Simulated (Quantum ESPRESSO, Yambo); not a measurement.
# Quasiparticle gap of CuCl (Nantokite) in Yambo, part 2 of 2

How does a plane-wave GW calculation on CuCl (Nantokite) run from the first input to the gap?

Quantum ESPRESSO 7.5 and Yambo 5.3.0; PBE and many-body steps on it, plane waves. Known limits of the many-body steps: not at the basis limit; d shell near the gap, gap tends to lie low; coarse k mesh.

So far. Step 2 (Ground state): The gap is direct, at Γ. Step 3 (Bands along the symmetry lines): The gap is 0.533 eV, as in the run before at this level.

The database entry behind the starting cell differs from later determinations by our own check (0.1 to 0.3 % short, probably kX units), so it need not match the best structure at ambient conditions.

In doubt: a PseudoDojo file used here is known to give poor structures and forces, which bears on pressures, cells, forces and phonons.

### 4. Empty states on the mesh, 4×4×4 mesh, 478 bands

Level of this step: DFT, PBE, plane waves, norm-conserving pseudopotentials (Quantum ESPRESSO).

The sums over transitions need many empty states on a uniform mesh; this step solves for them.

File pw.in:

```
&control
  calculation = 'nscf'
  prefix = 'x'
  outdir = 'o'
  pseudo_dir = 'pseudo'
/
&system
  ibrav = 0
  nat = 2
  ntyp = 2
  ecutwfc = 84.0
  nbnd = 478
  force_symmorphic = .true.
/
&electrons
  conv_thr = 1e-9
  electron_maxstep = 80
  diago_full_acc = .true.
  diago_thr_init = 5e-6
/
ATOMIC_SPECIES
  Cu 63.546 Cu.upf
  Cl 35.45 Cl.upf
CELL_PARAMETERS angstrom
  -0.0000000000 2.7028500000 2.7028500000
  2.7028500000 -0.0000000000 2.7028500000
  2.7028500000 2.7028500000 -0.0000000000
ATOMIC_POSITIONS crystal
  Cu 0.0000000000 0.0000000000 0.0000000000
  Cl 0.2500000000 0.2500000000 0.2500000000
K_POINTS automatic
  4 4 4 0 0 0
```

On the command line:

```console
OMP_NUM_THREADS=1 mpirun -n 4 pw.x -nk 4 -in pw.in > pw.out
```

The log of the run:

```text
[banner, memory and clock lines left out]
Program PWSCF v.7.5 starts

     Atomic positions and unit cell read from directory:
     o/x.save/

     Message from routine setup:
     using ibrav=0 with symmetry is DISCOURAGED, use correct ibrav instead

     G-vector sticks info

     bravais-lattice index     =            0
     lattice parameter (alat)  =       7.2233  a.u.
     unit-cell volume          =     266.4971 (a.u.)^3
     number of atoms/cell      =            2
     number of atomic types    =            2
     number of electrons       =        26.00
     number of Kohn-Sham states=          478
     kinetic-energy cutoff     =      84.0000  Ry
     charge density cutoff     =     336.0000  Ry
     Exchange-correlation= PBE
                           (   1   4   3   4   0   0   0)

     celldm(1)=   7.223303  celldm(2)=   0.000000  celldm(3)=   0.000000
     celldm(4)=   0.000000  celldm(5)=   0.000000  celldm(6)=   0.000000

     crystal axes: (cart. coord. in units of alat)
               a(1) = (  -0.000000   0.707107   0.707107 )
               a(2) = (   0.707107  -0.000000   0.707107 )
               a(3) = (   0.707107   0.707107  -0.000000 )

     reciprocal axes: (cart. coord. in units 2 pi/alat)
               b(1) = ( -0.707107  0.707107  0.707107 )
               b(2) = (  0.707107 -0.707107  0.707107 )
               b(3) = (  0.707107  0.707107 -0.707107 )
     Pseudo is Norm-conserving + core correction, Zval = 19.0
     Generated using ONCVPSP code by D. R. Hamann
     Using radial grid of 1492 points,  6 beta functions with:
     Pseudo is Norm-conserving + core correction, Zval =  7.0
     Generated using ONCVPSP code by D. R. Hamann
     Using radial grid of 1028 points,  6 beta functions with:
     Cu               19.00    63.54600     Cu( 1.00)
     Cl                7.00    35.45000     Cl( 1.00)

     24 Sym. Ops. (no inversion) found

   Cartesian axes

     site n.     atom                  positions (alat units)
         1        Cu     tau(   1) = (   0.0000000   0.0000000   0.0000000  )
         2        Cl     tau(   2) = (   0.3535534   0.3535534   0.3535534  )

     number of k points=     8
                       cart. coord. in units 2pi/alat
        k(    1) = (   0.0000000   0.0000000   0.0000000), wk =   0.0312500
        k(    2) = (   0.1767767   0.1767767  -0.1767767), wk =   0.2500000
        k(    3) = (  -0.3535534  -0.3535534   0.3535534), wk =   0.1250000
[...]
k(    7) = (  -0.7071068   0.0000000   0.0000000), wk =   0.0937500
        k(    8) = (  -0.7071068   0.3535534   0.0000000), wk =   0.1875000

     Dense  grid:    27725 G-vectors     FFT dimensions: (  45,  45,  45)

     The potential is recalculated from file :
     o/x.save/charge-density

     Starting wfcs are   14 randomized atomic wfcs +  464 random wfcs

     Band Structure Calculation

     End of band structure calculation

          k = 0.0000 0.0000 0.0000 (  3479 PWs)   bands (ev):

  -103.4665 -60.9046 -60.9046 -60.9046  -9.4411   2.6623   2.6623   2.6623
     6.1266   6.1266   7.6222   7.6222   7.6222   8.1554  14.2633  14.2633
    14.2633  19.0394  19.0394  20.3559  22.1979  22.1979  22.1979  24.8754
[...]
[... 48 further rows ...]
[...]
293.9727 293.9727 295.8938 295.8938 295.8940 295.8951

          k = 0.1768 0.1768-0.1768 (  3461 PWs)   bands (ev):

[...]
[... 48 further rows ...]
[...]
291.3278 291.8443 292.6598 293.2443 293.2443 294.1955

          k =-0.3536-0.3536 0.3536 (  3444 PWs)   bands (ev):

[...]
75.4594  77.3422  78.2710  78.2710  78.3448  78.3448  79.1320  80.6857
     [... 48 further rows ...]
   291.5520 291.7445 292.0194 292.3365 292.3365 293.0187 293.0187 293.1558
   293.4461 293.4461 293.5932 295.2720 295.4037 295.4037

          k = 0.3536 0.0000 0.0000 (  3479 PWs)   bands (ev):

     [... further k-points ...]

     highest occupied, lowest unoccupied level (ev):     7.6222    8.1554

     XML data file, pseudopotentials, collected wavefunctions
```

The job ended after 75 s (4 MPI ranks of Arm Neoverse V1, shared host; peak memory 0.87 GiB).

This step gave:

- gap: 0.5333 eV
- k of the valence top: 0, 0, 0
- k of the conduction bottom: 0, 0, 0
- least direct gap: 0.5333 eV
- k points computed: 8
- lowest point of the top converged band, above the valence top: 286.5733 eV

On this mesh the gap is 0.533 eV.

### 5. Conversion and set-up

This step: Yambo 5.3.0; conversion and set-up on PBE, plane waves, norm-conserving pseudopotentials.

The states are converted to the many-body program's format and the q mesh is built.

On the command line:

```console
(cd o/x.save; p2y > p2y.log; mv SAVE ../..); yambo > setup.log
```

The log of the run:

```text
 Yambo, version 5.3.0

 [02] CORE Variables Setup
 =========================

  [02.01] Unit cells
  ==================

  Cell kind             :  FCC
  Atoms in the cell     :  Cu  Cl
  number of Cu atoms    :  1
  number of Cl atoms    :  1

  List of atomic masses
  Mass of Cu    :  63.54600
  Mass of Cl    :  35.45000

  List of atomic coordinates    : [cc]
  Cu1       :  0.000000  0.000000  0.000000  order 1
  Cl1       :  2.553823  2.553823  2.553823  order 2

  Alat factors          :  5.107646  5.107646  5.107646 [a.u.]
  Direct lattice volume :  266.4971 [a.u.]
  Direct lattice vectors:  A[ 1 ]  A[ 2 ]  A[ 3 ]
   A[ 1 ]: -0.000000  1.000000  1.000000  [iru]
  -0.000000  5.107646  5.107646  [cc]
   A[ 2 ]:  1.000000 -0.000000  1.000000  [iru]
   5.107646 -0.000000  5.107646  [cc]
   A[ 3 ]:  1.000000  1.000000 -0.000000  [iru]
   5.107646  5.107646 -0.000000  [cc]

  Recip. lattice volume :  0.930780 [a.u.]
  Recip. lattice vectors:  B[ 1 ]  B[ 2 ]  B[ 3 ]
   B[ 1 ]: -0.500000  0.500000  0.500000  [iku]
  -0.615076  0.615076  0.615076  [cc]
   B[ 2 ]:  0.500000 -0.500000  0.500000  [iku]
   0.615076 -0.615076  0.615076  [cc]
   B[ 3 ]:  0.500000  0.500000 -0.500000  [iku]
   0.615076  0.615076 -0.615076  [cc]

  [02.02] Symmetries
  ==================

  Inversion symmetry    : yes
  Spatial inversion     : no
  Inversion index       :  25
  K-space Time-reversal : yes
  Magnetic symmetries   : no
  Time-reversal derived K-space symmetries:   25   48
  Group table correct   : yes
  Symmetries units      :  [cc]

   [S  1]:   1.0000      0.16747E-16  0.16747E-16  0.16747E-16   1.0000     -0.16747E-16 -0.16747E-16 -0.16747E-16   1.0000
   [S  2]:  -1.0000     -0.16747E-16  0.16747E-16 -0.16747E-16  -1.0000     -0.16747E-16  0.16747E-16  0.16747E-16   1.0000
   [S  3]:  -1.0000      0.16747E-16 -0.16747E-16 -0.16747E-16   1.0000      0.16747E-16  0.16747E-16 -0.16747E-16  -1.0000
[...]
[S  9]:  0.16747E-16   1.0000      0.16747E-16 -0.16747E-16  0.16747E-16   1.0000       1.0000     -0.16747E-16 -0.16747E-16
   [S 10]:  0.16747E-16  -1.0000     -0.16747E-16 -0.16747E-16 -0.16747E-16  -1.0000       1.0000      0.16747E-16  0.16747E-16
     [... 36 further rows ...]
   [S*47]:   1.0000      0.16747E-16 -0.16747E-16  0.16747E-16 -0.16747E-16  -1.0000     -0.16747E-16   1.0000      0.16747E-16
   [S*48]:   1.0000     -0.16747E-16  0.16747E-16  0.16747E-16  0.16747E-16   1.0000     -0.16747E-16  -1.0000     -0.16747E-16

  [02.03] Reciprocal space
  ========================

  nG shells         :  299
  nG charge         :  27725
  nG WFs            :   4233
  nC WFs            :   3490
  G-vecs. in first 29 shells:  [ Number ]
     1    9   15   27   51   59   65   89  113
    137   169   181   229   259   283   307   331   339
    387   411   459   531   537   561   609   645   701
    725   749
  ...
  Shell energy in first 29 shells:  [ mHa ]
[...]
K/Q-points units:
  rlu = crystal or reduced units; cc = cartesian coordinates; iku = interal k-units

  K [1]          [rlu]:  0.000000  0.000000  0.000000
         WF components:   3479
  K [2]          [rlu]: -0.90400E-17 -0.90400E-17  0.25000
         WF components:   3461
  K [3]          [rlu]:  0.18080E-16  0.18080E-16 -0.50000
         WF components:   3444
  K [4]          [rlu]: -0.47661E-17  0.25000      0.25000
         WF components:   3479
  K [5]          [rlu]:  0.45572E-17  0.25000     -0.50000
         WF components:   3454
  [... 2 further k-points ...]
  K [8]          [rlu]:  0.250000 -0.500000 -0.250000
         WF components:   3448

  [02.05] Energies & Occupations
  ==============================

  [X] === General ===
  [X] Electronic Temperature                        :  0.000000  0.000000 [eV K]
  [X] Bosonic    Temperature                        :  0.000000  0.000000 [eV K]
  [X] Finite Temperature mode                       : no
  [X] El. density                                   :  0.65838E+24 [cm-3]
  [X] Fermi Level                                   :  7.622151 [eV]

  [X] === Gaps and Widths ===
  [X] Conduction Band Min                           :  0.533284 [eV]
  [X] Valence Band Max                              :  0.000000 [eV]
  [X] Filled Bands                                  :  13
  [X] Empty Bands                                   :    14   478
  [X] Direct Gap                                    :  0.533284 [eV]
  [X] Direct Gap localized at k                     :  1
  [X] Indirect Gap                                  :  0.533284 [eV]
  [X] Indirect Gap between kpts                     :  1  1
  [X] Last valence band width                       :  1.105528 [eV]
  [X] 1st conduction band width                     :  4.500600 [eV]

  E @ K [1]:  [eV]
  -111.0886  -68.5267  -68.5267  -68.5267  -17.0633   -4.9599   -4.9599   -4.9599
   -1.4956      -1.4956     -0.97127E-12 -0.48337E-12   0.0000      0.53328       6.6412       6.6412
    6.64119  11.41728  11.41728  12.73378  14.57570  14.57570  14.57570  17.25328
[...]
occ @ K [1]
[...]
E @ K [2]:  [eV]
[...]
occ @ K [2]
[...]
E @ K [3]:  [eV]
[...]
occ @ K [3]
[...]
E @ K [4]:  [eV]
[...]
occ @ K [4]
[...]
E @ K [5]:  [eV]
[...]
occ @ K [5]
[...]
[... 2 further k-points ...]
  E @ K [8]:  [eV]
[...]
occ @ K [8]
[...]
0.000000  0.000000  0.000000  0.000000  0.000000  0.000000  0.000000  0.000000
   0.000000  0.000000  0.000000  0.000000  0.000000  0.000000  0.000000  0.000000

 [03] Transferred momenta grid and indexing
 ==========================================

 IBZ Q-points                                      :   8
 BZ  Q-points                                      :   64

 K/Q-points units:
 rlu = crystal or reduced units; cc = cartesian coordinates; iku = interal k-units

 Q [1]          [rlu]:  0.000000  0.000000  0.000000
 Q [2]          [rlu]: -0.90400E-17 -0.90400E-17  0.25000
 Q [3]          [rlu]:  0.18080E-16  0.18080E-16 -0.50000
[...]
Q [7]          [rlu]:  0.95323E-17 -0.50000     -0.50000
 Q [8]          [rlu]:  0.250000 -0.500000 -0.250000

  [03.01] X indexes
  =================

   [03.01.01] Sigma indexes
   ========================

 [06] Game Over & Game summary
```

### 6. Screening and self-energy, 4×4×4 mesh, 478 bands, screening to 353.7 eV

Now the one-shot GW correction: screening in the RPA, then the self-energy of the levels asked for.

This step: G0W0 on PBE, plane waves, norm-conserving pseudopotentials.

File gw3.in:

```
HF_and_locXC
gw0
dyson
ppa
em1d
rim_cut
RandQpts= 1000000
RandGvec= 1 RL
EXXRLvcs= 84 Ry
VXCRLvcs= 336 Ry
Chimod= "HARTREE"
% BndsRnXp
 1 | 478 |
%
NGsBlkXp= 26 Ry
% LongDrXp
 1 | 1 | 1 |
%
% GbndRnge
 1 | 478 |
%
DysSolver= "n"
ExtendOut
PPAPntXp= 27.21138 eV
% QPkrange
 1 | 1 | 12 | 15 |
%
```

On the command line:

```console
OMP_NUM_THREADS=1 mpirun -n 4 yambo -F gw3.in -J gw3 -C gw3 > gw3.log
```

The log of the run:

```text
 Yambo, version 5.3.0

 [02] CORE Variables Setup
 =========================

  [... cell, symmetries and grids as in the set-up ...]

  [02.05] Energies & Occupations
  ==============================

  [X] === General ===
  [X] Electronic Temperature                        :  0.000000  0.000000 [eV K]
  [X] Bosonic    Temperature                        :  0.000000  0.000000 [eV K]
  [X] Finite Temperature mode                       : no
  [X] El. density                                   :  0.65838E+24 [cm-3]
  [X] Fermi Level                                   :  7.622151 [eV]

  [X] === Gaps and Widths ===
  [X] Conduction Band Min                           :  0.533284 [eV]
  [X] Valence Band Max                              :  0.000000 [eV]
  [X] Filled Bands                                  :  13
  [X] Empty Bands                                   :    14   478
  [X] Direct Gap                                    :  0.533284 [eV]
  [X] Direct Gap localized at k                     :  1
  [X] Indirect Gap                                  :  0.533284 [eV]
  [X] Indirect Gap between kpts                     :  1  1
  [X] Last valence band width                       :  1.105528 [eV]
  [X] 1st conduction band width                     :  4.500600 [eV]

 [03] Transferred momenta grid and indexing
 ==========================================

 IBZ Q-points                                      :   8
 BZ  Q-points                                      :   64

 K/Q-points units:
 rlu = crystal or reduced units; cc = cartesian coordinates; iku = interal k-units

 Q [1]          [rlu]:  0.000000  0.000000  0.000000
 Q [2]          [rlu]: -0.90400E-17 -0.90400E-17  0.25000
 Q [3]          [rlu]:  0.18080E-16  0.18080E-16 -0.50000
 Q [4]          [rlu]: -0.47661E-17  0.25000      0.25000
 Q [5]          [rlu]: -0.90400E-17  0.25000      0.50000
 Q [6]          [rlu]:  0.18080E-16  0.25000     -0.25000
 Q [7]          [rlu]:  0.95323E-17 -0.50000     -0.50000
 Q [8]          [rlu]:  0.250000 -0.500000 -0.250000

 [04] Coloumb potential Random Integration (RIM)
 ===============================================

  [04.01] RIM initialization
  ==========================

  * Diagonal components only detected *

  8 x (sBL volume)        :  0.116348 [a.u.]
  sBZ random points       :  1000000
  Points outside the sBZ  :   7996195
  RL volume               :  0.930780 [a.u.]
  Integrated volume       :  0.931223 [a.u.]

  [04.02] RIM integrals
  =====================

  Gamma point sphere radius             :  0.088553 [a.u.]
  Points outside the sphere             :   799659
  [Int_sBZ(q=0) 1/q^2]*(Vol_sBZ)^(-1/3) =:  7.764404
                                 should be <:  7.795600

  Summary of Coulomb integrals for non-metallic bands |Q|[au] RIM/Bare

  Q [1] 0.100000E-4 0.995998 * Q [2] 0.266336 1.064860
  Q [4] 0.307538 1.063731 * Q [6] 0.434925 1.026772
  Q [5] 0.509994 1.019350 * Q [3] 0.532672 1.017217
  Q [7] 0.615076 1.013507 * Q [8] 0.687676 1.010541

 [05] Dipoles
 ============

  [05.01] Setup: observables and procedures
  =========================================

 [06] Dynamic Dielectric Matrix (PPA)
 ====================================

 [WR./gw3//ndb.pp]---------------------------------------------------------------
  Brillouin Zone Q/K grids (IBZ/BZ)                :    8   64    8   64
  RL vectors                                       :   4279 [WF]
  Coulomb cutoff potential                         : none
  Electronic Temperature                           :  0.000000 [K]
  Bosonic    Temperature                           :  0.000000 [K]
  PPA    diel. fun.  energies                      : Perdew, Burke & Ernzerhof(X)+Perdew, Burke & Ernzerhof(C)
  wavefunctions                                    : Perdew, Burke & Ernzerhof(X)+Perdew, Burke & Ernzerhof(C)
  Global Gauge                                     : length
  X matrix size                                    :   645
  X band range                                     :     1   478
  X e/h energy range                               : -1.000000 -1.000000 [eV]
  X Time ordering                                  : R
  X Hxc Kernel                                     : HARTREE
  X Drude frequency                                :  0.000000  0.000000
  X poles                                          :  100.0000 [o/o]
  RL vectors in the sum                            :   4279
  [r,Vnl] included                                 : yes
  Field direction                                  :  0.577350E-5  0.577350E-5  0.577350E-5
  BZ energy Double Grid                            : no
  BZ energy DbGd points                            : 0
  BZ Q point size factor                           : -1.000000
  X Optical Averaged directions                    : none

 [07] Local Exchange-Correlation + Non-Local Fock
 ================================================

 [VXC] Plane waves :  27725
 [EXS] Plane waves :   3527

 QP @ state[ 1 ] K range:  1  1
 QP @ state[ 1 ] b range:  12  15

 [xc] Functional : Perdew, Burke & Ernzerhof(X)+Perdew, Burke & Ernzerhof(C)
 [xc] LIBXC used to calculate xc functional
  PP Number of Atomic Species                      :  2
  NLCC RL compoments                               :  27725
  PP Number of Atomic Species                      :  2
  NLCC RL compoments                               :  27725

 [xc] E_xc :  -20.64911 [Ha]
      E_xc :  -41.29822 [Ry]

  Local XC kind (lXC) : Perdew, Burke & Ernzerhof(X)+Perdew, Burke & Ernzerhof(C)
  Non-Local XC kind (nlXC) : Hartree-Fock

  Corrections @ K [1] :  [eV]
 <12|nlXC|12> = -35.76023  0.14772E-16 <12|lXC|12> = -28.89121 -0.37763E-15
 <13|nlXC|13> = -35.76032 -0.53899E-17 <13|lXC|13> = -28.89121 -0.15341E-15
 <14|nlXC|14> = -5.950915  0.28033E-17 <14|lXC|14> = -10.29704  0.47204E-16
 <15|nlXC|15> = -6.008371 -0.11586E-17 <15|lXC|15> = -11.24837 -0.23602E-16

 [08] Dyson equation: Newton solver
 ==================================

  [08.01] G0W0 (W PPA)
  ====================

  [  GW  ] Bands range     :     1   478
  [GW/PPA] G damping       :  0.100000 [eV]

  QP @ state[ 1 ] K range:  1  1
  QP @ state[ 1 ] b range:  12  15

   Sc/G bands                                       :     1   478
   Sc/G damping                                     :  0.100000 ev
   Sc bands terminator                              : no
   Sx RL components                                 :   3527

   QP @ state[ 1 ] K range                          :  1  1
   QP @ state[ 1 ] b range                          :  12  15
   GF energies kind                                 : Perdew, Burke & Ernzerhof(X)+Perdew, Burke & Ernzerhof(C)
   GF WF`s kind                                     : Perdew, Burke & Ernzerhof(X)+Perdew, Burke & Ernzerhof(C)
   Xs energies kind                                 : Perdew, Burke & Ernzerhof(X)+Perdew, Burke & Ernzerhof(C)
   Xs WF`s kind                                     : Perdew, Burke & Ernzerhof(X)+Perdew, Burke & Ernzerhof(C)

 [11] Game Over & Game summary
```

This step gave:

```yaml
g0w0_gap_on_the_points_computed: 1.141 eV
starting_gap_on_the_mesh: 0.5333 eV
k_of_the_valence_top: 0, 0, 0
k_of_the_conduction_bottom: 0, 0, 0
least_direct_g0w0_gap_on_the_computed_points: 1.141 eV
z_at_the_valence_top: 0.7417
z_at_the_conduction_bottom: 0.8155
```

The gap on the mesh goes from 0.53 eV to 1.14 eV, a correction of +0.61 eV.

Limits: finite bands, cutoff and mesh; d shell near the gap, gap tends to lie low; coarse k mesh. v1 is the top filled band, c1 the lowest empty one. The levels before and after the correction (eV, zero at the valence-band top of each column):

|  | conduction bottom | valence top |
| --- | --- | --- |
| Kohn-Sham | 0.53 | 0.00 |
| G0W0 | 1.14 | 0.00 |

|  | level | energy (eV) |
| --- | --- | --- |
| Kohn-Sham | Γ v2-v1 | 0.000 |
| Kohn-Sham | Γ c1 | 0.533 |
| Kohn-Sham | Γ c2 | 6.641 |
| G0W0 | Γ v2-v1 | 0.000 |
| G0W0 | Γ c1 | 1.141 |
| G0W0 | Γ c2 | 7.650 |

### 7. Where the time went

Times are wall times on the hardware named with each run, good to a factor of about two.

| step | time | memory (GiB) |
| --- | --- | --- |
| ground state | 7.4 s | 0.25 |
| bands along the symmetry lines | 5.7 s | 0.22 |
| empty states on the mesh | 75 s | 0.87 |

### 8. Summary of results

```yaml
pbe_gap: 0.53 eV, direct
g0w0_gap_on_the_mesh: 1.14 eV
gw_settings: 4×4×4 mesh, 478 bands, screening to 353.7 eV, Godby-Needs plasmon pole
known_limits: not at the basis limit; d shell near the gap, gap tends to lie low; coarse k mesh
```

**Reading.** G0W0 moves the gap on the mesh from 0.53 eV to 1.14 eV (+0.61 eV), with Z of 0.74 and 0.82 at the edges. Only 1 of the mesh's irreducible points was corrected, so a valley elsewhere could overtake. The dearest step here is «screening and self-energy». Bands and cutoff are finite, so the gap is not at the basis limit. The miss can reach some tenths of an eV and take either sign; the mesh is an error of its own. In the G0W0 run levels were corrected at 1 k point alone, so a gap called «on the mesh» is the least over those, and an edge elsewhere would be missed. The 4×4×4 mesh is coarse for this cell, which bears on the long-range parts of exchange and screening. A d shell, filled or nearly so, lies near the gap. One-shot GW converges very slowly in bands there, not always from below, and on a semilocal start the gap tends to come out low; starts rich in exact exchange can overshoot instead.

[Paths, hosts, dates, memory and timing lines, banners, echoed tables and standing remarks are left out of the program output.]

[Logs are printed without paths, hosts, clocks, repeated set-up lines and the standing remarks that a program may print on its own settings, such as how far it seeks lower states.]

[Runs of the session that timed out or met a known fault of the program may be left out.]

[Hosts, paths, dates, database ids (printed as entryN), source tags and the programs' standing remarks are cut or masked in the printed files.]
